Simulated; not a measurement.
**The substitutional impurity Cu_Zn in ZnS (F-43m) at charge 0**

Wanted: the geometry of Cu_Zn at charge 0 in ZnS (F-43m), and the states that it brings. We take a cell of 54 host atoms with 1 Zn taken out and 1 Cu put in.

Method: plane-wave PAW DFT, r2SCAN; relaxation and single points of a defect supercell.

**1. The starting structure**

The cell holds 54 atoms: 26 Zn, 27 S and 1 Cu. Cell: a = 11.435 Å, b = 11.435 Å, c = 11.435 Å, α = 60.0°, β = 60.0°, γ = 60.0°. It derives from ZnS (space group F-43m). Nearest the centre at fractional (0.667, 0.333, 0.667): Cu47 at 0.00 Å, S22 at 2.33 Å, S40 at 2.33 Å, S24 at 2.33 Å, S28 at 2.33 Å, Zn43 at 3.81 Å, Zn35 at 3.81 Å, Zn11 at 3.81 Å.

Known beforehand: the electronic dielectric constant, 6.09, and the static one, 9.21, computed on the host (DFPT, PBEsol, on the r2SCAN cell), and a cell off the functional's own equilibrium shifts the ionic part.

The cell's shortest repeat is 11.4 Å.

The run is spin-polarised, with the moment locked to 1 μB.

**2. Relaxing the atoms, r2SCAN**

Random displacements of about 0.05 Å break the site symmetry at the start, so that the relaxation can reach a distorted minimum if there is one. Forces are taken at one point at (¼, ¼, ¼). The electron count is odd, so at least one spin is unpaired; this run locks the moment at 1 μB.

q0_M1.relax/input.yaml reads:

```yaml
crystal:
  lattice:
    - [0.0, 8.08548368, 8.08548368]
    - [8.08548368, 0.0, 8.08548368]
    - [8.08548368, 8.08548368, 0.0]
  atoms:
    - { symbol: Zn, position: [0.0, 0.0, 0.0] }
    - { symbol: S, position: [0.25, 0.25, 0.25] }
    - { symbol: Zn, position: [0.0, 0.0, 0.33333333] }
    - { symbol: S, position: [0.25, 0.25, 0.58333333] }
    - { symbol: Zn, position: [0.0, 0.0, 0.66666667] }
    - { symbol: S, position: [0.25, 0.25, 0.91666667] }
    - { symbol: Zn, position: [0.0, 0.33333333, 0.0] }
    - { symbol: S, position: [0.25, 0.58333333, 0.25] }
    - { symbol: Zn, position: [0.0, 0.33333333, 0.33333333] }
    - { symbol: S, position: [0.25, 0.58333333, 0.58333333] }
    - { symbol: Zn, position: [0.0, 0.33333333, 0.66666667] }
    - { symbol: S, position: [0.25, 0.58333333, 0.91666667] }
    - { symbol: Zn, position: [0.0, 0.66666667, 0.0] }
    - { symbol: S, position: [0.25, 0.91666667, 0.25] }
    - { symbol: Zn, position: [0.0, 0.66666667, 0.33333333] }
    - { symbol: S, position: [0.25, 0.91666667, 0.58333333] }
    - { symbol: Zn, position: [0.0, 0.66666667, 0.66666667] }
    - { symbol: S, position: [0.25, 0.91666667, 0.91666667] }
    - { symbol: Zn, position: [0.33333333, 0.0, 0.0] }
    - { symbol: S, position: [0.58333333, 0.25, 0.25] }
    - { symbol: Zn, position: [0.33333333, 0.0, 0.33333333] }
    - { symbol: S, position: [0.58333333, 0.25, 0.58333333] }
    - { symbol: Zn, position: [0.33333333, 0.0, 0.66666667] }
    - { symbol: S, position: [0.58333333, 0.25, 0.91666667] }
    - { symbol: Zn, position: [0.33333333, 0.33333333, 0.0] }
    - { symbol: S, position: [0.58333333, 0.58333333, 0.25] }
    - { symbol: Zn, position: [0.33333333, 0.33333333, 0.33333333] }
    - { symbol: S, position: [0.58333333, 0.58333333, 0.58333333] }
    - { symbol: Zn, position: [0.33333333, 0.33333333, 0.66666667] }
    - { symbol: S, position: [0.58333333, 0.58333333, 0.91666667] }
    - { symbol: Zn, position: [0.33333333, 0.66666667, 0.0] }
    - { symbol: S, position: [0.58333333, 0.91666667, 0.25] }
    - { symbol: Zn, position: [0.33333333, 0.66666667, 0.33333333] }
    - { symbol: S, position: [0.58333333, 0.91666667, 0.58333333] }
    - { symbol: Zn, position: [0.33333333, 0.66666667, 0.66666667] }
    - { symbol: S, position: [0.58333333, 0.91666667, 0.91666667] }
    - { symbol: Zn, position: [0.66666667, 0.0, 0.0] }
    - { symbol: S, position: [0.91666667, 0.25, 0.25] }
    - { symbol: Zn, position: [0.66666667, 0.0, 0.33333333] }
    - { symbol: S, position: [0.91666667, 0.25, 0.58333333] }
    - { symbol: Zn, position: [0.66666667, 0.0, 0.66666667] }
    - { symbol: S, position: [0.91666667, 0.25, 0.91666667] }
    - { symbol: Zn, position: [0.66666667, 0.33333333, 0.0] }
    - { symbol: S, position: [0.91666667, 0.58333333, 0.25] }
    - { symbol: Zn, position: [0.66666667, 0.33333333, 0.33333333] }
    - { symbol: S, position: [0.91666667, 0.58333333, 0.58333333] }
    - { symbol: Cu, position: [0.66666667, 0.33333333, 0.66666667], spin: 1.0 }
    - { symbol: S, position: [0.91666667, 0.58333333, 0.91666667] }
    - { symbol: Zn, position: [0.66666667, 0.66666667, 0.0] }
    - { symbol: S, position: [0.91666667, 0.91666667, 0.25] }
    - { symbol: Zn, position: [0.66666667, 0.66666667, 0.33333333] }
    - { symbol: S, position: [0.91666667, 0.91666667, 0.58333333] }
    - { symbol: Zn, position: [0.66666667, 0.66666667, 0.66666667] }
    - { symbol: S, position: [0.91666667, 0.91666667, 0.91666667] }
  host:
    repeats: [3, 3, 3]
    atoms:
      - { symbol: Zn, position: [0.0, 0.0, 0.0] }
      - { symbol: S, position: [0.75, 0.75, 0.75] }
basis:
  ecutwfc: 500
  xc_grid: 2
hamiltonian:
  xc: r2scan
  pseudopotentials: { kind: paw, paw: { folder: soft_1 } }
kpoints:
  mp_grid: { grid: [1, 1, 1], shift: [0.25, 0.25, 0.25] }
magnetization:
  spin_polarized: true
  initial_magnetization: 1
  spin_locking: { lock_magnetization: hard }
scf:
  occupations: { method: fixed }
  max_iter: 80
output:
  forces: true
  charged_corrections:
    epsilon: 6.09
    static_epsilon: 9.21
    defect_position: [0.666667, 0.333333, 0.666667]
relax:
  f_tol: 0.02
  max_steps: 80
  random_displacement: { amplitude: 0.05, seed: 4542 }
checkpoint:
  write: "../q0_M1.relax.run"
  compress: false
  write_wavefunctions: true
  write_every: 100000
```

Started as:

```
dft run input.yaml --threads 4 --pin off --max-ram 15073MiB --backend cpu --events-out ev --progress --plain --runs-dir out
```

Numbers of over 12 decimals in the logs are rounded to 6 here.

The log of the run:

```text
[... repeated set-up lines and file paths are left out, and long positions are rounded to six places ...]
Warning: This run holds its total moment fixed (magnetization.spin_locking.lock_magnetization: hard) and mixes its density by anderson or broyden (scf.mixing.algorithm, typed or taken by auto). [...]
Engine: dft, aarch64-unknown-linux-gnu
Pseudopotentials: kind: paw
Pseudopotential: Zn, paw, valence charge 12, recommended cutoff 500 eV (meta_gga), soft_1/Zn.paw
Pseudopotential: S, paw, valence charge 6, recommended cutoff 500 eV (meta_gga), soft_1/S.paw
Pseudopotential: Cu, paw, valence charge 19, recommended cutoff 500 eV (meta_gga), soft_1/Cu.paw
Functional definition: r2SCAN
  parameter k0 = 0.174
  parameter k1 = 0.065
  parameter a1 = 4.9479
  exchange = r2scan_x(k0 = k0, k1 = k1, a1 = a1)
  correlation = r2scan_c
Crystal: 54 atoms, lattice volume = 1057.178 Å³
Basis set: ecut = 500 eV, 26813 PW (Γ), exchange–correlation on 180×180×180 points (8 copies of the dense FFT grid, shifted against one another)
Bands: 301, of which v1, the nominal top of the filled ones, is band 247 counted from 1 (246 counted from 0)
Symmetry: 1 space group operations
k-points: 1
Non-local potential: Zn, projectors of the file, l = 0: 2, l = 1: 2, l = 2: 3, l = 3: 1
Non-local potential: S, projectors of the file, l = 0: 2, l = 1: 2, l = 2: 1
Non-local potential: Cu, projectors of the file, l = 0: 3, l = 1: 2, l = 2: 3, l = 3: 1
PAW form: soft (Blöchl's): semilocal exchange-correlation on the pseudo side does not see the compensation charge
PAW frozen core: Zn, regenerated for the run's functional (the file was generated under x = pbe(κ = 0.804, μ = 0.219515), c = pbe(β = 0.066725))
PAW frozen core: S, regenerated for the run's functional (the file was generated under x = pbe(κ = 0.804, μ = 0.219515), c = pbe(β = 0.066725))
PAW frozen core: Cu, regenerated for the run's functional (the file was generated under x = pbe(κ = 0.804, μ = 0.219515), c = pbe(β = 0.066725))
PAW one-centre angular grid: Zn, 590 points (default); XC on 160 Gauss nodes
PAW one-centre angular grid: S, 302 points (default); XC on 160 Gauss nodes
PAW one-centre angular grid: Cu, 590 points (default); XC on 160 Gauss nodes
Initial density: superposition of atomic densities (chi_scale 0.1, normalization cell, long waves kept (reshape's long-wave potential 0.19 eV rms))
Starting moments: Σ|m| = 1 μB on 1 of 54 sites
Initial wavefunctions: pseudopotential atomic-orbital guess
Functional: x = r2scan, c = r2scan; τ floored in thin density (d = 2e-4 eV/Å³)
SCF iter   1: F=—  HF=-117609.082102 eV  |F-HF|=—  |Δ(HF+E_count)|=         —  Δρ=6.33e-2 (↑3.88e-2 ↓6.33e-2)  dr2=9.35e1  dr2_τ=1.72e-1  dr2_m=2.24e0  M=1.000 μB ∫|m|=3.027 μB  β_m=1.20  ethr=3.10e-3  ⟨swp⟩=5.0  Hψ=2225  notcnv=0  defer=92
preconditioner: auto → Resta (q_TF=auto, 2.403 Å⁻¹)  ε∞=5.5  [insulator: Δε(μ)=0.039 eV  Ē_g=11.844 eV  n_scr=258 (ndim 8)  ℏωp=25.2 eV  f_vac=0.000  ε∞_Penn≈5.5]
spin=Collinear: Resta preconditioning applied to the charge; magnetization (m = ρ↑ − ρ↓) channel mixes plain (no charge-response kernel on spin).
SCF iter   2: F=—  HF=-117605.825878 eV  |F-HF|=—  |Δ(HF+E_count)|=    3.26e0  Δρ=5.83e-2 (↑1.88e-2 ↓5.83e-2)  dr2=2.12e1  dr2_τ=6.39e-2  dr2_m=1.01e1  M=1.000 μB ∫|m|=1.180 μB  β_m=1.20  ethr=3.10e-3  ⟨swp⟩=4.0  Hψ=1684  notcnv=0  defer=104  κ⁻¹=1.0e0(r=1)
SCF iter   3: F=—  HF=-117602.920834 eV  |F-HF|=—  |Δ(HF+E_count)|=    2.91e0  Δρ=1.55e-2 (↑1.36e-2 ↓1.55e-2)  dr2=5.55e0  dr2_τ=1.57e-2  dr2_m=4.47e-2  M=1.000 μB ∫|m|=1.229 μB  β_m=1.20  ethr=3.10e-3  ⟨swp⟩=3.5  Hψ=1160  notcnv=0  defer=104  κ⁻¹=2.4e-2(r=2)
SCF iter   4: F=—  HF=-117603.413287 eV  |F-HF|=—  |Δ(HF+E_count)|=   4.92e-1  Δρ=1.05e-2 (↑8.44e-3 ↓1.05e-2)  dr2=2.92e0  dr2_τ=6.59e-3  dr2_m=5.38e-2  M=1.000 μB ∫|m|=1.268 μB  β_m=1.20  ethr=1.13e-3  ⟨swp⟩=2.5  Hψ=1156  notcnv=0  defer=104  κ⁻¹=5.3e-3(r=3)
SCF iter   5: F=—  HF=-117603.445893 eV  |F-HF|=—  |Δ(HF+E_count)|=   3.26e-2  Δρ=3.89e-3 (↑3.89e-3 ↓3.45e-3)  dr2=3.30e-1  dr2_τ=2.39e-3  dr2_m=4.73e-2  M=1.000 μB ∫|m|=1.203 μB  β_m=1.20  ethr=5.92e-4  ⟨swp⟩=2.5  Hψ=1003  notcnv=0  defer=105  κ⁻¹=1.0e-3(r=4)
SCF iter   6: F=—  HF=-117603.649071 eV  |F-HF|=—  |Δ(HF+E_count)|=   2.03e-1  Δρ=5.17e-3 (↑2.08e-3 ↓5.17e-3)  dr2=3.86e-1  dr2_τ=9.19e-4  dr2_m=4.20e-2  M=1.000 μB ∫|m|=1.175 μB  β_m=1.20  ethr=6.70e-5  ⟨swp⟩=3.0  Hψ=1173  notcnv=0  defer=104  κ⁻¹=6.2e-4(r=5)
SCF iter   7: F=—  HF=-117603.661127 eV  |F-HF|=—  |Δ(HF+E_count)|=   1.21e-2  Δρ=2.39e-3 (↑1.57e-3 ↓2.39e-3)  dr2=1.25e-1  dr2_τ=3.74e-4  dr2_m=6.61e-3  M=1.000 μB ∫|m|=1.194 μB  β_m=1.20  ethr=6.70e-5  ⟨swp⟩=2.0  Hψ=608  notcnv=0  defer=105  κ⁻¹=4.9e-5(r=6)
SCF iter   8: F=—  HF=-117603.671438 eV  |F-HF|=—  |Δ(HF+E_count)|=   1.03e-2  Δρ=6.23e-4 (↑4.70e-4 ↓6.23e-4)  dr2=7.08e-3  dr2_τ=3.12e-5  dr2_m=3.38e-4  M=1.000 μB ∫|m|=1.180 μB  β_m=1.20  ethr=2.54e-5  ⟨swp⟩=2.5  Hψ=1004  notcnv=0  defer=105  κ⁻¹=1.3e-5(r=7)
SCF iter   9: F=—  HF=-117603.674004 eV  |F-HF|=—  |Δ(HF+E_count)|=   2.57e-3  Δρ=1.08e-3 (↑4.21e-4 ↓1.08e-3)  dr2=1.67e-2  dr2_τ=2.74e-5  dr2_m=1.27e-3  M=1.000 μB ∫|m|=1.177 μB  β_m=1.20  ethr=1.44e-6  ⟨swp⟩=2.0  Hψ=1075  notcnv=0  defer=105  κ⁻¹=1.6e-6(r=8)
SCF iter  10: F=—  HF=-117603.676809 eV  |F-HF|=—  |Δ(HF+E_count)|=   2.80e-3  Δρ=4.79e-4 (↑1.63e-4 ↓4.79e-4)  dr2=3.24e-3  dr2_τ=9.11e-6  dr2_m=3.03e-4  M=1.000 μB ∫|m|=1.175 μB  β_m=1.20  ethr=1.44e-6  ⟨swp⟩=2.0  Hψ=1080  notcnv=0  defer=105  κ⁻¹=7.7e-6(r=8)
SCF iter  11: F=—  HF=-117603.676781 eV  |F-HF|=—  |Δ(HF+E_count)|=   2.80e-5  Δρ=1.17e-4 (↑8.90e-5 ↓1.17e-4)  dr2=3.27e-4  dr2_τ=1.84e-6  dr2_m=9.24e-6  M=1.000 μB ∫|m|=1.176 μB  β_m=1.20  ethr=6.56e-7  ⟨swp⟩=2.0  Hψ=821  notcnv=0  defer=105  κ⁻¹=5.8e-6(r=8)
SCF iter  12: F=—  HF=-117603.676783 eV  |F-HF|=—  |Δ(HF+E_count)|=   2.38e-6  Δρ=7.33e-5 (↑6.40e-5 ↓7.33e-5)  dr2=1.54e-4  dr2_τ=7.11e-7  dr2_m=2.25e-6  M=1.000 μB ∫|m|=1.176 μB  β_m=1.20  ethr=6.64e-8  ⟨swp⟩=2.0  Hψ=628  notcnv=0  defer=105  κ⁻¹=4.0e-6(r=8)
SCF iter  13: F=—  HF=-117603.676837 eV  |F-HF|=—  |Δ(HF+E_count)|=   5.43e-5  Δρ=5.96e-5 (↑3.32e-5 ↓5.96e-5)  dr2=5.72e-5  dr2_τ=9.86e-8  dr2_m=3.18e-6  M=1.000 μB ∫|m|=1.177 μB  β_m=1.20  ethr=3.12e-8  ⟨swp⟩=2.0  Hψ=1000  notcnv=0  defer=105  κ⁻¹=8.1e-7(r=8)
SCF iter  14: F=-117603.676839 eV  HF=-117603.676842 eV  |F-HF|=2.41e-6  |Δ(HF+E_count)|=   4.43e-6  Δρ=1.68e-5 (↑1.42e-5 ↓1.68e-5)  dr2=8.37e-6  dr2_τ=2.44e-8  dr2_m=8.91e-8  M=1.000 μB ∫|m|=1.177 μB  ethr=2.03e-9  ⟨swp⟩=3.0  Hψ=2174  notcnv=0
SCF 1 converged in 14 iterations: F = -117603.676839 eV  dr2 = 8.37e-6
[...]
relax step  14: F+E_penalty+E_count = -117604.24414670 eV  Δ(F+E_penalty+E_count) = -9.390e-5 eV  max|allowed force component| = 2.592e-2 eV/Å  Δτ_max = 0.0174 Å  (12 SCF iters, dr2 threshold 1.05e-6 eV, accepted)
SCF iter   1: F=—  HF=-117604.239982 eV  |F-HF|=—  |Δ(HF+E_count)|=         —  Δρ=2.71e-4 (↑2.71e-4 ↓2.26e-4)  dr2=5.82e-4  dr2_τ=9.52e-4  dr2_m=3.24e-4  M=1.000 μB ∫|m|=1.168 μB  β_m=1.20  ethr=1.00e-6  ⟨swp⟩=5.0  Hψ=1525  notcnv=0  defer=105
SCF iter   2: F=—  HF=-117604.243661 eV  |F-HF|=—  |Δ(HF+E_count)|=   3.68e-3  Δρ=1.39e-4 (↑1.18e-4 ↓1.39e-4)  dr2=2.49e-4  dr2_τ=1.52e-6  dr2_m=2.20e-5  M=1.000 μB ∫|m|=1.168 μB  β_m=1.20  ethr=1.18e-7  ⟨swp⟩=2.0  Hψ=1157  notcnv=0  defer=105  κ⁻¹=1.0e0(r=1)
SCF iter   3: F=—  HF=-117604.243710 eV  |F-HF|=—  |Δ(HF+E_count)|=   4.96e-5  Δρ=9.25e-5 (↑8.96e-5 ↓9.25e-5)  dr2=1.39e-4  dr2_τ=5.46e-7  dr2_m=3.30e-6  M=1.000 μB ∫|m|=1.168 μB  β_m=1.20  ethr=5.06e-8  ⟨swp⟩=2.0  Hψ=997  notcnv=0  defer=99  κ⁻¹=4.1e-2(r=2)
SCF iter   4: F=—  HF=-117604.243720 eV  |F-HF|=—  |Δ(HF+E_count)|=   9.30e-6  Δρ=6.12e-5 (↑5.50e-5 ↓6.12e-5)  dr2=5.63e-5  dr2_τ=2.54e-7  dr2_m=2.98e-6  M=1.000 μB ∫|m|=1.168 μB  β_m=1.20  ethr=2.83e-8  ⟨swp⟩=2.0  Hψ=999  notcnv=0  defer=96  κ⁻¹=2.1e-2(r=3)
SCF iter   5: F=—  HF=-117604.244415 eV  |F-HF|=—  |Δ(HF+E_count)|=   6.95e-4  Δρ=1.44e-5 (↑1.44e-5 ↓1.37e-5)  dr2=6.35e-6  dr2_τ=2.31e-8  dr2_m=2.02e-7  M=1.000 μB ∫|m|=1.168 μB  β_m=1.20  ethr=1.14e-8  ⟨swp⟩=2.0  Hψ=999  notcnv=0  defer=96  κ⁻¹=2.2e-3(r=4)
SCF iter   6: F=—  HF=-117604.244417 eV  |F-HF|=—  |Δ(HF+E_count)|=   2.24e-6  Δρ=9.89e-6 (↑8.67e-6 ↓9.89e-6)  dr2=3.37e-6  dr2_τ=7.03e-9  dr2_m=1.76e-8  M=1.000 μB ∫|m|=1.168 μB  β_m=1.20  ethr=1.29e-9  ⟨swp⟩=2.0  Hψ=998  notcnv=0  defer=96  κ⁻¹=3.0e-4(r=5)
SCF iter   7: F=—  HF=-117604.244418 eV  |F-HF|=—  |Δ(HF+E_count)|=   9.91e-7  Δρ=2.71e-6 (↑2.04e-6 ↓2.71e-6)  dr2=2.17e-7  dr2_τ=1.36e-9  dr2_m=9.58e-9  M=1.000 μB ∫|m|=1.168 μB  β_m=1.20  ethr=6.84e-10  ⟨swp⟩=2.0  Hψ=999  notcnv=0  defer=96  κ⁻¹=2.8e-5(r=6)
SCF iter   8: F=-117604.244418 eV  HF=-117604.244418 eV  |F-HF|=4.60e-8  |Δ(HF+E_count)|=   8.14e-8  Δρ=1.65e-6 (↑1.44e-6 ↓1.65e-6)  dr2=9.28e-8  dr2_τ=2.99e-10  dr2_m=9.20e-10  M=1.000 μB ∫|m|=1.168 μB  ethr=2.03e-11  ⟨swp⟩=4.0  Hψ=2037  notcnv=0
SCF 15 converged in 8 iterations: F = -117604.244418 eV  dr2 = 9.28e-8
relax step  15: F+E_penalty+E_count = -117604.24441816 eV  Δ(F+E_penalty+E_count) = -2.715e-4 eV  max|allowed force component| = 8.968e-3 eV/Å  Δτ_max = 0.0059 Å  (8 SCF iters, accepted)
NSCF: frozen V_eff on 1 k-points
the band table was solved once a step of the walk had ended and its energy, with any forces and stress, was formed, with the checks that follow a solve (2653 applications of the Hamiltonian). They found nothing against the state; [...]
iter 1 solved again at ethr=1.88e-11 eV; its pass at ethr=3.10e-3 eV (dr2=9.28e-8 eV) is discarded
SCF iter   1: F=—  HF=-117604.244418 eV  |F-HF|=—  |Δ(HF+E_count)|=         —  Δρ=1.66e-6 (↑1.44e-6 ↓1.66e-6)  dr2=9.28e-8  dr2_τ=2.99e-10  dr2_m=9.22e-10  M=1.000 μB ∫|m|=1.168 μB  β_m=1.20  ethr=1.88e-11  ⟨swp⟩=1.0  Hψ=1678  notcnv=0
SCF iter   2: F=-117604.244418 eV  HF=-117604.244418 eV  |F-HF|=3.12e-8  |Δ(HF+E_count)|=   3.13e-8  Δρ=1.53e-6 (↑1.16e-6 ↓1.53e-6)  dr2=6.58e-8  dr2_τ=1.76e-10  dr2_m=1.12e-9  M=1.000 μB ∫|m|=1.168 μB  ethr=1.88e-11  ⟨swp⟩=3.0  Hψ=1596  notcnv=0
SCF 16 converged in 2 iterations: F = -117604.244418 eV  dr2 = 6.58e-8
NSCF: frozen V_eff on 1 k-points
the band table was solved once a step of the walk had ended and its energy, with any forces and stress, was formed, with the checks that follow a solve (1828 applications of the Hamiltonian). They found nothing against the state; [...]
SCF converged after 2 iterations
Stability not checked: this state was not tested for a lower state beside it, because the mixer in use, unlike msr1, does not test its closes by its own steps (another_mixer; see scf.mixing.algorithm and scf.lower_state_search)
Magnetization: 1.0000 μB (247.0000 up, 246.0000 down)
Absolute magnetization: 1.1679 μB (∫|ρ↑−ρ↓|, with the PAW one-centre terms)
Spin contamination: 0.0027 ħ² per cell (⟨S²⟩ above its minimum at these occupations)
Per-site moments (μB) at R_I (Å): [(0.000265262, 0.960320), (0.029512, 0.961799), (0.000324756, 0.960117), [... 51 left out ...]
Free energy (F): -117604.244418 eV
Harris-Foulkes:  -117604.244418 eV  (|F-HF|=3.12e-8)
Internal energy: -117604.244418 eV  (E = F + TS)
E sigma→0 (E₀):  -117604.244418 eV
Fermi energy:    5.850988 (↑ 5.748909, ↓ 5.850988) eV
--- Per-component energies (eV) ---
  E_band       = -603.855454
  E_kinetic    = 6916.794302
  E_local      = -65700.300256  (includes V_loc(G=0)·N_el)
  E_nonlocal   = 23313.787356
  E_hartree    = 25456.018458
  E_xc         = -4148.600106
  E_vxc        = -3831.242902  (∫ρ·V_xc dr)
  E_paw        = -68315.903848  (= ΣΔE_a)
  E_vpaw       = -12401.874422  (= ΣTr[D̂ρ^β])
  E_aug_tail   = 0.002191  (compensation charges beyond the density's cutoff)
  E_vtau       = 186.937452  (kinetic-family band-sum trace: ∫τ·v_τ [+ j·A + Jᵃ·Aᵃ] dr)
  E_ewald      = -35118.029669
  E_core_change = -8.012847  (= ΣΔE_core)
  E_smearing   = -0.000000  (= −TS)
  E_closure    = -0.000000  (closes the sum)
  Σ components = -117604.244418   (vs F -117604.244418, Δ=0.00e0)
--- Forces (eV/Å), atoms counted from 1 ---
  atom   1  Zn     0.00098157    -0.00032862     0.00012295
  atom   2  S     -0.00121103    -0.00707690     0.00037599
  [... 8 atoms left out ...]
  atom  11  Zn     0.00089100     0.00138604     0.00074096
  [... 10 atoms left out ...]
  atom  22  S      0.00415318    -0.00160938     0.00127467
  [... 1 atom left out ...]
  atom  24  S      0.00011605     0.00623369    -0.00187159
  atom  25  Zn    -0.00000377     0.00087749     0.00188908
  [... 2 atoms left out ...]
  atom  28  S      0.00418162    -0.00736475     0.00115800
  [... 6 atoms left out ...]
  atom  35  Zn     0.00161540     0.00014895     0.00084719
  [... 4 atoms left out ...]
  atom  40  S      0.00578890     0.00071224    -0.00837388
  [... 2 atoms left out ...]
  atom  43  Zn     0.00025204    -0.00074864    -0.00054270
  [... 3 atoms left out ...]
  atom  47  Cu    -0.00809788     0.00268831    -0.00019267
  [... 5 atoms left out ...]
  atom  53  Zn     0.00174555     0.00018220    -0.00009172
  [... 1 atom left out ...]
  max |Σ_I F_I| component: 5.25e-4 eV/Å
--- Band table (eV) ---
  k-point 0 ↑: bands = ["-110.2346", "-66.5057", "-66.0967", "-65.5570", [... 293 left out ...] "12.8468", "12.9377", "12.9405", "12.9885"]
  k-point 0 ↓: bands = ["-109.5932", "-65.5497", "-65.4432", "-65.3014", [... 293 left out ...] "12.8934", "12.9449", "12.9490", "12.9988"]
--- Relaxed structure (15 steps of the walk, 15 accepted, 0 SCFs on fresh bases) ---
  F+E_penalty+E_count = -117604.24441816 eV   max|allowed force component| = 8.968e-3 eV/Å
  atoms:
    - { symbol: Zn, position: [0.000338, 0.000257, -0.000414] }
    - { symbol: S, position: [0.250535, 0.250854, 0.248490] }
    [... 8 atoms left out ...]
    - { symbol: Zn, position: [-0.000280, 0.331704, 0.665971] }
    [... 10 atoms left out ...]
    - { symbol: S, position: [0.585276, 0.251852, 0.583103] }
    [... 1 atom left out ...]
    - { symbol: S, position: [0.586597, 0.254534, 0.911096] }
    - { symbol: Zn, position: [0.335315, 0.334876, -0.003471] }
    [... 2 atoms left out ...]
    - { symbol: S, position: [0.581124, 0.580834, 0.587880] }
    [... 6 atoms left out ...]
    - { symbol: Zn, position: [0.332683, 0.667428, 0.665974] }
    [... 4 atoms left out ...]
    - { symbol: S, position: [0.914652, 0.248064, 0.586862] }
    [... 2 atoms left out ...]
    - { symbol: Zn, position: [0.667682, 0.334664, -0.001233] }
    [... 3 atoms left out ...]
    - { symbol: Cu, position: [0.667360, 0.334252, 0.666111] }
    [... 5 atoms left out ...]
    - { symbol: Zn, position: [0.665138, 0.666348, 0.666421] }
    [... 1 atom left out ...]
```

Elapsed: 19 min, on 4 threads of Arm Neoverse V1, shared host; peak memory 5 GiB.

(Continued in part 2 of 2.)

[Logs are printed without paths, hosts, clocks, repeated set-up lines and the standing remarks that a program may print on its own settings, such as how far it seeks lower states.]

[Hosts, paths, dates, database ids (printed as entryN), source tags and the programs' standing remarks are cut or masked in the printed files.]

[A defect's name tells the site on which it was built; relaxed atoms can leave that site.]

[For some hosts the program warned that the k-mesh of the response run may be too coarse for force constants and the static dielectric constant; such warnings are not shown here.]
